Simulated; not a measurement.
# AlCu, mode at q = (0, -0.5, -0.5) of 49.2i cm⁻¹, pattern of space group no. 10: energy from the parent against largest atomic shift, fitted and tested on a withheld row

System: AlCu, mode at q = (0, -0.5, -0.5) of 49.2i cm⁻¹, pattern of space group no. 10, 2 Al and 2 Cu in the cell. Cell as run: a = 2.955, b = 4.179, c = 4.179 Å, angles 90.0, 90.0, 90.0°, 4 atoms. From the study “What AlCu (Pm-3m) distorts into”.

Method: DFT PBEsol, scalar-relativistic, plane waves, PAW. Settings shared by all rows: cutoff 420 eV, Methfessel-Paxton occupations, smearing width 0.15 eV. Each path keeps the symmetry of its pattern, so a lower phase may lie along a pattern not tried. A phonon run warned that its eigensolver left some bands unconverged in a pass.

Computed values, one withheld:

```
largest atomic shift (Å)  energy from the parent (meV/atom)
                       0                               0.00
                    0.04                              -0.31
                    0.08                                  ?
                    0.14                              -2.84
                    0.22                              -0.40
                    0.32                              21.68
```

What energy from the parent should the row at largest atomic shift = 0.08 Å hold? Fit a suitable law to the other rows.

**Law.** Measured from the parent, where it is zero, the energy is expanded in even powers of the amplitude, as for a mode whose two signs are alike. In symbols, E = c2 u² + c4 u⁴ + c6 u⁶, with energy from the parent in meV/atom.

**Fit.** Least squares on 4 rows gives c2 = -244.34, c4 = 5255.4 and c6 = -7828.96.

```
largest atomic shift (Å)  computed     fit  computed − fit
                    0.04     -0.31  -0.378           0.068
                    0.14     -2.84  -2.829          -0.011
                    0.22     -0.40  -0.403           0.003
                    0.32     21.68  21.680           0.000
```

The quadratic term is negative, so the parent is unstable along this mode; the fit's minimum lies at u = 0.157 Å, 2.95 meV/atom down.

**Prediction.** At largest atomic shift = 0.08 Å the law predicts -1.351 meV/atom. The computed value is -1.28 meV/atom, 0.071 above the prediction. The row lies between fitted rows, so this is an interpolation.

Measured cost of this study's runs, whether or not they are used above (PBEsol, AlCu, cutoff 420 eV), all on 4 threads of Intel Xeon 6975P-C (Granite Rapids), shared host:

| run | atoms | k-mesh | q-mesh | runs | wall time |
| --- | --- | --- | --- | --- | --- |
| SCF | 2 | 6×6×6 | – | 1 | 0.33 s |
| cell relaxation | 2 | 12×12×12 | – | 2 | 2.2 to 3.2 s each |
| DFPT phonons | 2 | 12×12×12 | 4×4×4 | 1 | 4.5 min |
| SCF | 4 | 14×10×10 | – | 17 | 3.6 to 12 s each |
| cell relaxation | 4 | 14×10×10 | – | 2 | 91 to 92 s each |
| DFPT phonons | 4 | 14×10×10 | – | 2 | 82 s to 2 min each |

[Logs are printed without paths, hosts, clocks, repeated set-up lines and the standing remarks that a program may print on its own settings, such as how far it seeks lower states.]

[Hosts, paths, dates, database ids (printed as entryN), source tags and the programs' standing remarks are cut or masked in the printed files.]
